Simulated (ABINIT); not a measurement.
Two runs on KF (Carobbiite).

```cif
data_structure
_symmetry_space_group_name_H-M 'P 1'
_symmetry_Int_Tables_number 1
_cell_length_a 3.7786
_cell_length_b 3.7786
_cell_length_c 3.7786
_cell_angle_alpha 60.000
_cell_angle_beta 60.000
_cell_angle_gamma 60.000
_cell_volume 38.15
loop_
_atom_site_label
_atom_site_type_symbol
_atom_site_fract_x
_atom_site_fract_y
_atom_site_fract_z
_atom_site_occupancy
K1 K 0.00000 0.00000 0.00000 1
F2 F 0.50000 0.50000 0.50000 1
```

The cell and positions come from the Crystallography Open Database and are kept as given unless a step says otherwise.

The first (ABINIT, G0W0 on PBE, norm-conserving files, 4×4×4 mesh, 94 bands, screening to 163.3 eV, Godby-Needs plasmon pole) moved the gap on the mesh from 6.20 eV to 9.54 eV.

**Question.** What gap does the second give (ABINIT, QSGW on PBE, norm-conserving files, 4×4×4 mesh, 94 bands, screening to 163.3 eV, Godby-Needs plasmon pole, carried to self-consistency)?

11.21 eV, that is +1.66 eV from the first. Updating levels and orbitals weakens the screening, and without vertex terms the gap overshoots.

The 4×4×4 mesh is coarse for this cell, which bears on the long-range parts of exchange and screening.

In the updated screening the q = 0 part is built from Kohn-Sham bands under a rigid shift, the other q from the quasiparticle levels.

Measured cost of this study's runs, whether or not they are used above (ABINIT, PBE, KF, 2 atoms, cutoff 36 Ha), all on 8 MPI ranks of Arm Neoverse V2, shared host:

| run | k-mesh | bands | screening cutoff | frequencies | runs | wall time |
| --- | --- | --- | --- | --- | --- | --- |
| SCF | 6×6×6 | – | – | – | 1 | 4.7 s |
| states at fixed density | 4×4×4 | 102 | – | – | 1 | 16 s |
| screening | 4×4×4 | 94 | 6 Ha | plasmon pole | 1 | 7.1 s |
| G0W0 self-energy | 4×4×4 | 94 | 6 Ha | plasmon pole | 1 | 3.1 s |
| QSGW self-energy, one cycle | 4×4×4 | 94 | 6 Ha | plasmon pole | 8 | 50 to 51 s each |
| screening, one cycle | 4×4×4 | 94 | 6 Ha | plasmon pole | 14 | 2.9 to 7.5 s each |

Each time is that of one step. Some steps read the files of earlier runs, which need not all be listed here.

[Paths, hosts, dates, memory and timing lines, banners, echoed tables and standing remarks are left out of the program output.]

[Logs are printed without paths, hosts, clocks, repeated set-up lines and the standing remarks that a program may print on its own settings, such as how far it seeks lower states.]

[Runs of the session that timed out or met a known fault of the program may be left out.]

[Hosts, paths, dates, database ids (printed as entryN), source tags and the programs' standing remarks are cut or masked in the printed files.]

[G0W0 gaps are taken among the corrected bands and points alone; a level outside them can change the order at an edge.]

[Where the unnamed code stands beside ABINIT at settings called matched, ABINIT's density can come from a denser mesh and the files from another edition; pairs whose starting gaps differed by over 0.03 eV were left out, so agreement reads better than it is.]
